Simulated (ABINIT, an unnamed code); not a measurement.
# SiC (Moissanite 3C): elastic constants by linear response, part 2 of 4

Aim: elastic and dielectric response of SiC (Moissanite 3C).

ABINIT 10.8.3; DFT LDA, scalar-relativistic, plane waves, PseudoDojo norm-conserving pseudopotentials.

So far. Step 3 (Relaxing the cell and atoms): The volume changes by -2.2 % in this run and stands -2.2 % from the first cell. The relaxed cell has a = 4.326 Å (conventional setting).

## Step 6: Linear response at Γ

The derivative of the wavefunctions by k comes first, since the response to a field is built on it; then the field and the displacements that symmetry doesn't supply are solved at q = 0. Strain perturbations add the elastic and piezoelectric tensors.

It reads the wavefunctions written in step 4.

Contents of dfpt_gamma.abi:

```
ndtset 2

# common to the responses
getwfk_filepath "gso_WFK"
kptopt 2
nqpt 1
qpt 0.0 0.0 0.0
asr 0
chneut 0

# d/dk
rfelfd1 2
rfdir1 1 1 1
iscf1 -3
tolwfr1 1.0d-20

# displacements, field, strain
rfphon2 1
rfatpol2 1 2
rfdir2 1 1 1
rfelfd2 3
getddk2 1
rfstrs2 3
tolvrs2 1.0d-10
prtwf2 0

# basis, mesh and filling
ecut 48.0
ecutsm 3.0
ngkpt 8 8 8
nshiftk 4
shiftk 
    0.5 0.5 0.5
    0.5 0.0 0.0
    0.0 0.5 0.0
    0.0 0.0 0.5
istwfk *1
occopt 1
nband 4
nstep 100
diemac 9.0
prtebands 0
prtgsr 0
useylm 1

# cell and atoms
acell 5.780195898 5.780195898 5.780195898
rprim 
    -0.7071067812 0.0 0.7071067812
    0.0 0.7071067812 0.7071067812
    -0.7071067812 0.7071067812 0.0
ntypat 2
znucl 14 6
natom 2
typat 1 2
xred 
    0.0 0.0 0.0
    0.25 0.25 0.25
pp_dirpath "./pseudo"
pseudos "Si.upf, C.upf"
```

Command:

```bash
$ OMP_NUM_THREADS=1 mpirun -n 4 abinit dfpt_gamma.abi > dfpt_gamma.log
```

Numbers of over 12 decimals in the logs are rounded to 6 here.

dfpt_gamma.abo, the main output file:

```text
[banners, grids, parts of the stress and lines that vanish by symmetry left out]
- input  file    -> dfpt_gamma.abi
- output file    -> dfpt_gamma.abo
- root for input  files -> dfpt_gammai
[...]
DATASET    1 : space group F-4 3 m (#216); Bravais cF (face-center cubic)
[...]
nfft =       64000          nkpt =        1024
[...]
DATASET    2 : space group F-4 3 m (#216); Bravais cF (face-center cubic)
[...]
nfft =       64000          nkpt =        1024
[...]
== DATASET  1 ==================================================================
[...]
cutoff_energies: {ecut:  48.0, pawecutdg:  -1.0, }
[...]
-  6.00000   4.00000  180309                  znucl, zion, pspdat
[...]
Perturbation : derivative vs k along direction   1
[...]
-ETOT  1  -13.935238420790     -1.394E+01 3.306E-01 0.000E+00
 ETOT  2  -13.979900295448     -4.466E-02 3.206E-03 0.000E+00
 ETOT  3  -13.980208230157     -3.079E-04 3.029E-05 0.000E+00
 ETOT  4  -13.980211023958     -2.794E-06 3.464E-07 0.000E+00
 ETOT  5  -13.980211052772     -2.881E-08 4.228E-09 0.000E+00
[...]
At SCF step   12   max residual=  9.99E-21 < tolwfr=  1.00E-20 =>converged.
[...]
Perturbation : derivative vs k along direction   2
[...]
-ETOT  1  -13.935238420622     -1.394E+01 3.306E-01 0.000E+00
[...]
At SCF step   12   max residual=  1.00E-20 < tolwfr=  1.00E-20 =>converged.
[...]
Perturbation : derivative vs k along direction   3
[...]
-ETOT  1  -13.935238420454     -1.394E+01 3.306E-01 0.000E+00
[...]
At SCF step   12   max residual=  1.00E-20 < tolwfr=  1.00E-20 =>converged.
[...]
1        1       1.9220905757    0.0000000000
     1        2      -0.9610452879    0.0000000000
     1        3      -0.9610452879   -0.0000000000
     2        1      -0.9610452879    0.0000000000
     2        2       1.9220905757   -0.0000000000
     2        3       0.9610452879    0.0000000000
     3        1      -0.9610452879   -0.0000000000
     3        2       0.9610452879    0.0000000000
     3        3       1.9220905757    0.0000000000
[...]
== DATASET  2 ==================================================================
[...]
cutoff_energies: {ecut:  48.0, pawecutdg:  -1.0, }
[...]
Perturbation : displacement of atom   1   along direction   1
[...]
-ETOT  1   6.887971     -4.533E+01 3.152E-01 5.383E+02
[...]
At SCF step    9       vres2   =  1.13E-12 < tolvrs=  1.00E-10 =>converged.
[...]
Perturbation : displacement of atom   2   along direction   1
[...]
-ETOT  1   8.837677     -5.692E+02 1.610E+00 9.303E+03
[...]
At SCF step    9       vres2   =  9.19E-11 < tolvrs=  1.00E-10 =>converged.
[...]
Perturbation : homogeneous electric field along direction   1
[...]
-ETOT  1  -110.45680167309     -1.105E+02 5.211E+00 1.479E+04
[...]
At SCF step    9       vres2   =  9.22E-11 < tolvrs=  1.00E-10 =>converged.
[...]
-ETOT  1   2.314911     -6.502E+00 3.135E-01 2.158E+03
[...]
At SCF step    9       vres2   =  5.36E-11 < tolvrs=  1.00E-10 =>converged.
[...]
-ETOT  1   2.314967     -6.502E+00 3.135E-01 2.158E+03
[...]
-ETOT  1   2.314833     -6.503E+00 3.135E-01 2.158E+03
[...]
-ETOT  1   1.854907     -5.461E+00 1.775E-01 3.830E+03
[...]
-ETOT  1   1.854909     -5.461E+00 1.775E-01 3.830E+03
[...]
At SCF step    8       vres2   =  8.47E-12 < tolvrs=  1.00E-10 =>converged.
[...]
-ETOT  1   1.854914     -5.461E+00 1.775E-01 3.830E+03
[...]
ETOT  7   1.321072     -2.652E-10 6.025E-12 1.128E-08
 ETOT  8   1.321072     -3.379E-12 8.891E-14 8.349E-12
 At SCF step    8       vres2   =  8.35E-12 < tolvrs=  1.00E-10 =>converged.
[...]
Dielectric tensor, in cartesian coordinates,
[...]
1    4   1    4         6.8699886540        -0.0000000000
   1    4   2    4         0.0000000000        -0.0000000000
   1    4   3    4         0.0000000000        -0.0000000000
   2    4   1    4         0.0000000000        -0.0000000000
   2    4   2    4         6.8699886540        -0.0000000000
   2    4   3    4        -0.0000000000        -0.0000000000
   3    4   1    4         0.0000000000        -0.0000000000
   3    4   2    4        -0.0000000000        -0.0000000000
   3    4   3    4         6.8699886540        -0.0000000000
  Effective charges, in cartesian coordinates,
[...]
1    1   1    4         2.7222830442         0.0000000000
   2    1   1    4        -0.0000000000         0.0000000000
   3    1   1    4         0.0000000000         0.0000000000
   1    2   1    4        -2.7223468115         0.0000000000
   2    2   1    4        -0.0000000000         0.0000000000
[...]
Effective charges, in cartesian coordinates,
[...]
Rigid-atom elastic tensor , in cartesian coordinates,
[...]
Rigid-atom proper piezoelectric tensor, in cartesian coordinates,
[...]
2    4   2    6         0.0158187366         0.0000000000
   2    4   3    6         0.0000000000         0.0000000000
   3    4   1    5        -0.0000000000         0.0000000000
   3    4   2    5         0.0000000000         0.0000000000
   3    4   3    5         0.0000000000         0.0000000000
   3    4   1    6         0.0000000000         0.0000000000
   3    4   2    6         0.0000000000         0.0000000000
   3    4   3    6         0.0158187366         0.0000000000
  Phonon wavevector (reduced coordinates) :  0.00000  0.00000  0.00000
 Phonon energies in Hartree :
[...]
Phonon frequencies in cm-1    :
-  3.701784E-01  3.701785E-01  3.701789E-01  7.979762E+02  7.979762E+02
-  7.979762E+02
  Phonon at Gamma, with non-analyticity in the
[...]
Phonon energies in Hartree :
[...]
Phonon frequencies in cm-1    :
-  3.701784E-01  3.701785E-01  3.702095E-01  7.979762E+02  7.979762E+02
-  9.739434E+02
  Phonon at Gamma, with non-analyticity in the
[...]
Phonon energies in Hartree :
[...]
Phonon frequencies in cm-1    :
-  3.701784E-01  3.701789E-01  3.702092E-01  7.979762E+02  7.979762E+02
-  9.739434E+02
  Phonon at Gamma, with non-analyticity in the
[...]
Phonon energies in Hartree :
[...]
Phonon frequencies in cm-1    :
-  3.701785E-01  3.701789E-01  3.702090E-01  7.979762E+02  7.979762E+02
-  9.739434E+02
[...]
fcart2     0.0000000000E+00  0.0000000000E+00  0.0000000000E+00
           strten2     0.0000000000E+00  0.0000000000E+00  0.0000000000E+00
================================================================================
```

This step gave:

| Quantity | Value |
| --- | --- |
| miss of the charge sum rule | 6.38e-5 e |
| largest acoustic frequency at the zone centre before the sum rule | 0.37 cm⁻¹ |
| highest optical zone-centre mode (no LO-TO term) | 798.0 cm⁻¹ |
| lowest optical zone-centre mode | 798.0 cm⁻¹ |
| mean high-frequency dielectric constant | 6.87 |
| largest Born charge in size (third of the trace) | 2.722 e |

Born charge (rows field, columns displacement), before the sum rule (e), principal values of the symmetric part by kind of site:

```csv
atom,atoms with these values,low,middle,high,mean
Si1,1,2.72,2.72,2.72,2.72
C2,1,-2.72,-2.72,-2.72,-2.72
```

In full for C2:

```
-2.72  0.00  0.00
 0.00 -2.72  0.00
 0.00  0.00 -2.72
```

High-frequency dielectric tensor:

```
6.87 0.00 0.00
0.00 6.87 0.00
0.00 0.00 6.87
```

The acoustic modes at Γ come out as far as 0.4 cm⁻¹ from zero, where they should vanish, a small numerical error; the Born charges miss their sum rule by 6.4e-5 e, which is good.

## Step 7: Modes with the sum rule

anaddb reads the merged derivatives, imposes the acoustic sum rule and charge neutrality, and adds the LO-TO term along chosen directions. Relaxed-ion constants follow from the clamped ones, the internal strain and the force constants.

Contents of anaddb.abi:

```
ddb_filepath "gamma_DDB"
output_file "anaddb.abo"
outdata_prefix "anaddb"
asr 1
chneut 1
enunit 2
eivec 1
nph1l 1
qph1l 0.0 0.0 0.0 1.0
dieflag 3
nph2l 3
qph2l 
    1.0 0.0 0.0 0.0
    0.0 0.0 1.0 0.0
    1.0 1.0 1.0 0.0
elaflag 3
instrflag 1
piezoflag 3
```

Contents of mrgddb.in:

```
gamma_DDB
merged
2
dfpt_gammao_DS2_DDB
gso_DDB
```

Command:

```bash
$ mrgddb < mrgddb.in > mrgddb.log
$ OMP_NUM_THREADS=1 anaddb anaddb.abi > anaddb.log
```

anaddb.abo, the main output file:

```text
[banners, grids, parts of the stress and lines that vanish by symmetry left out]
-outvars_anaddb: echo values of input variables ----------------------

 Flags :
[...]
Dielectric Tensor and Effective Charges
[...]
Effective charge tensors after
[...]
Phonon wavevector (reduced coordinates) :  0.00000  0.00000  0.00000
 Phonon energies in Hartree :
[...]
Phonon energies in meV     :
-  0.000000E+00  0.000000E+00  0.000000E+00  9.893642E+01  9.893642E+01
-  9.893642E+01
 Phonon frequencies in cm-1    :
-  0.000000E+00  0.000000E+00  0.000000E+00  7.979760E+02  7.979760E+02
-  7.979760E+02
 Phonon frequencies in Thz     :
-  0.000000E+00  0.000000E+00  0.000000E+00  2.392272E+01  2.392272E+01
-  2.392272E+01
 Phonon energies in Kelvin  :
-  0.000000E+00  0.000000E+00  0.000000E+00  1.148109E+03  1.148109E+03
-  1.148109E+03
[...]
-  1  0.00000000E+00  0.00000000E+00  3.69884996E-03
-     0.00000000E+00  0.00000000E+00  0.00000000E+00
-  2  0.00000000E+00  0.00000000E+00  3.69885000E-03
-     0.00000000E+00  0.00000000E+00  0.00000000E+00
[...]
-  1  0.00000000E+00  3.69884996E-03  0.00000000E+00
-     0.00000000E+00  0.00000000E+00  0.00000000E+00
-  2  0.00000000E+00  3.69884999E-03  0.00000000E+00
-     0.00000000E+00  0.00000000E+00  0.00000000E+00
[...]
-  1  3.69884996E-03  0.00000000E+00  0.00000000E+00
-     0.00000000E+00  0.00000000E+00  0.00000000E+00
-  2  3.69884999E-03  0.00000000E+00  0.00000000E+00
-     0.00000000E+00  0.00000000E+00  0.00000000E+00
[...]
-  1  2.70879738E-07 -4.90303369E-07 -2.41888494E-03
-     0.00000000E+00  0.00000000E+00  0.00000000E+00
-  2 -6.33402117E-07  1.14648365E-06  5.65611460E-03
-     0.00000000E+00  0.00000000E+00  0.00000000E+00
[...]
-  1  8.85154839E-07  2.41888480E-03 -4.90204215E-07
-     0.00000000E+00  0.00000000E+00  0.00000000E+00
-  2 -2.06977071E-06 -5.65611426E-03  1.14625180E-06
-     0.00000000E+00  0.00000000E+00  0.00000000E+00
[...]
-  1  2.41888483E-03 -8.85099920E-07  2.71059134E-07
-     0.00000000E+00  0.00000000E+00  0.00000000E+00
-  2 -5.65611434E-03  2.06964229E-06 -6.33821600E-07
-     0.00000000E+00  0.00000000E+00  0.00000000E+00
[...]
-     1          0.000000    -0.000000    -0.000000     0.000000
-     2         -0.000000    -0.000000     0.000000     0.000000
-     3         -0.000000     0.000000     0.000000     0.000000
-     4          0.000400    -0.000724    -3.573470     3.573470
-     5          0.001308     3.573470    -0.000724     3.573470
-     6          3.573470    -0.001308     0.000400     3.573470
[...]
-   1     Real    0.0000E+00  0.0000E+00  0.0000E+00  0.0000E+00  0.0000E+00  0.0000E+00  0.0000E+00
[...]
-   2     Real    0.0000E+00  0.0000E+00  0.0000E+00  0.0000E+00  0.0000E+00  0.0000E+00  0.0000E+00
[...]
-   3     Real    0.0000E+00  0.0000E+00  0.0000E+00  0.0000E+00  0.0000E+00  0.0000E+00  0.0000E+00
[...]
-   4     Real    6.0602E-12  1.9855E-11  4.8324E-04 -1.0969E-11 -5.4116E-08  9.7952E-08  4.8324E-04
[...]
-   5     Real    6.4710E-11  4.8324E-04  1.9847E-11  1.7683E-07 -3.5837E-11 -9.7932E-08  4.8324E-04
[...]
-   6     Real    4.8324E-04  6.4702E-11  6.0682E-12 -1.7682E-07  5.4152E-08 -1.9815E-11  4.8324E-04
[...]
Phonon at Gamma, with non-analyticity in the
[...]
Phonon energies in Hartree :
[...]
Phonon energies in meV     :
-  0.000000E+00  0.000000E+00  0.000000E+00  9.893642E+01  9.893642E+01
-  1.207534E+02
 Phonon frequencies in cm-1    :
-  0.000000E+00  0.000000E+00  0.000000E+00  7.979760E+02  7.979760E+02
-  9.739417E+02
 Phonon frequencies in Thz     :
-  0.000000E+00  0.000000E+00  0.000000E+00  2.392272E+01  2.392272E+01
-  2.919804E+01
 Phonon energies in Kelvin  :
-  0.000000E+00  0.000000E+00  0.000000E+00  1.148109E+03  1.148109E+03
-  1.401285E+03
[...]
-  1  0.00000000E+00  0.00000000E+00  3.69884996E-03
-     0.00000000E+00  0.00000000E+00  0.00000000E+00
-  2  0.00000000E+00  0.00000000E+00  3.69885000E-03
-     0.00000000E+00  0.00000000E+00  0.00000000E+00
[...]
Phonon at Gamma, with non-analyticity in the
[...]
Phonon energies in Hartree :
[...]
Phonon energies in meV     :
-  0.000000E+00  0.000000E+00  0.000000E+00  9.893642E+01  9.893642E+01
-  1.207534E+02
 Phonon frequencies in cm-1    :
-  0.000000E+00  0.000000E+00  0.000000E+00  7.979760E+02  7.979760E+02
-  9.739417E+02
 Phonon frequencies in Thz     :
-  0.000000E+00  0.000000E+00  0.000000E+00  2.392272E+01  2.392272E+01
-  2.919804E+01
 Phonon energies in Kelvin  :
-  0.000000E+00  0.000000E+00  0.000000E+00  1.148109E+03  1.148109E+03
-  1.401285E+03
[...]
Phonon at Gamma, with non-analyticity in the
[...]
Phonon energies in Hartree :
[...]
Phonon energies in meV     :
-  0.000000E+00  0.000000E+00  0.000000E+00  9.893642E+01  9.893642E+01
-  1.207534E+02
 Phonon frequencies in cm-1    :
-  0.000000E+00  0.000000E+00  0.000000E+00  7.979760E+02  7.979760E+02
-  9.739417E+02
 Phonon frequencies in Thz     :
-  0.000000E+00  0.000000E+00  0.000000E+00  2.392272E+01  2.392272E+01
-  2.919804E+01
 Phonon energies in Kelvin  :
-  0.000000E+00  0.000000E+00  0.000000E+00  1.148109E+03  1.148109E+03
-  1.401285E+03
[...]
-  1  2.11213257E-07 -3.69884985E-03  8.86938934E-07
-     0.00000000E+00  0.00000000E+00  0.00000000E+00
-  2  2.11216672E-07 -3.69884988E-03  8.86942356E-07
-     0.00000000E+00  0.00000000E+00  0.00000000E+00
[...]
-  1  3.69884996E-03  2.11235355E-07  0.00000000E+00
-     0.00000000E+00  0.00000000E+00  0.00000000E+00
-  2  3.69884999E-03  2.11231942E-07  0.00000000E+00
-     0.00000000E+00  0.00000000E+00  0.00000000E+00
[...]
-  1  4.58594356E-04  1.43436467E-03 -1.89295903E-03
-     0.00000000E+00  0.00000000E+00  0.00000000E+00
-  2 -1.07233800E-03 -3.35399622E-03  4.42633422E-03
-     0.00000000E+00  0.00000000E+00  0.00000000E+00
[...]
-  1  1.92103123E-03 -1.35766998E-03 -5.63361254E-04
-     0.00000000E+00  0.00000000E+00  0.00000000E+00
-  2 -4.49197588E-03  3.17465989E-03  1.31731599E-03
-     0.00000000E+00  0.00000000E+00  0.00000000E+00
[...]
Direction                     Dielectric constant
[...]
Elastic Tensor (clamped ion) (unit:10^2GP):
[...]
Elastic Tensor (relaxed ion) (unit:10^2GP):
[...]
Calculation of the tensor related to piezoelectric effetc
[...]
Proper piezoelectric constants (clamped ion) (unit:c/m^2)
[...]
Proper piezoelectric constants (relaxed ion) (unit:c/m^2)
[...]
-0.00000000     -0.04233061     -0.00000000
      0.00000000      0.00000000     -0.04233061
-
```

Numbers from this step:

```yaml
miss_of_the_charge_sum_rule: 6.40e-5 e
mean_static_dielectric_constant: 10.23
highest_mode_moved_by_the_lo_to_term: 973.9 cm⁻¹
```

No LO-TO term; unit eigenvectors of the mass-weighted matrix, from anaddb's displacements. The modes at Γ (shares of kinetic energy by element, %):

```csv
mode,frequency (cm⁻¹),symmetry,Si %,C %
1,0.0,acoustic,70,30
2,0.0,acoustic,70,30
3,0.0,acoustic,70,30
4,798.0,T2,30,70
5,798.0,T2,30,70
6,798.0,T2,30,70
```

Displacements in mode 4 (798.0 cm⁻¹), the largest set to 1:
```
Si1  0.00  0.00 -0.43
C2   0.00  0.00  1.00
```

Trace of the oscillator strength, degenerate modes summed. Infrared lines, with heights relative to the strongest:

```csv
position (cm⁻¹),lines merged,"IR intensity, relative"
798,3,100
```

Static dielectric tensor (ions relaxed, fixed cell):

```
10.23  0.00  0.00
 0.00 10.23  0.00
 0.00  0.00 10.23
```

C, clamped ions (GPa):

```
403.4 140.7 140.7   0.0   0.0   0.0
140.7 403.4 140.7   0.0   0.0   0.0
140.7 140.7 403.4   0.0   0.0   0.0
  0.0   0.0   0.0 284.6   0.0   0.0
  0.0   0.0   0.0   0.0 284.6   0.0
  0.0   0.0   0.0   0.0   0.0 284.6
```

C, relaxed ions (GPa):

```
403.4 140.7 140.7   0.0   0.0   0.0
140.7 403.4 140.7   0.0   0.0   0.0
140.7 140.7 403.4   0.0   0.0   0.0
  0.0   0.0   0.0 254.5   0.0   0.0
  0.0   0.0   0.0   0.0 254.5   0.0
  0.0   0.0   0.0   0.0   0.0 254.5
```

Piezoelectric e, clamped ions (C/m²). Tensor:

```csv
field along,xx,yy,zz,yz,xz,xy
x,0,0,0,0.9051,0,0
y,0,0,0,0,0.9051,0
z,0,0,0,0,0,0.9051
```

Piezoelectric e, relaxed ions (C/m²). Tensor:

```csv
field along,xx,yy,zz,yz,xz,xy
x,0,0,0,-0.0423,0,0
y,0,0,0,0,-0.0423,0
z,0,0,0,0,0,-0.0423
```

The rule moves no optical mode by more than 0.1 cm⁻¹.

(Continued in part 3 of 4.)

[Host names and launcher messages were left out of these logs when they were recorded.]

[Logs are printed without paths, hosts, clocks, repeated set-up lines and the standing remarks that a program may print on its own settings, such as how far it seeks lower states.]

[Hosts, paths, dates, database ids (printed as entryN), source tags and the programs' standing remarks are cut or masked in the printed files.]
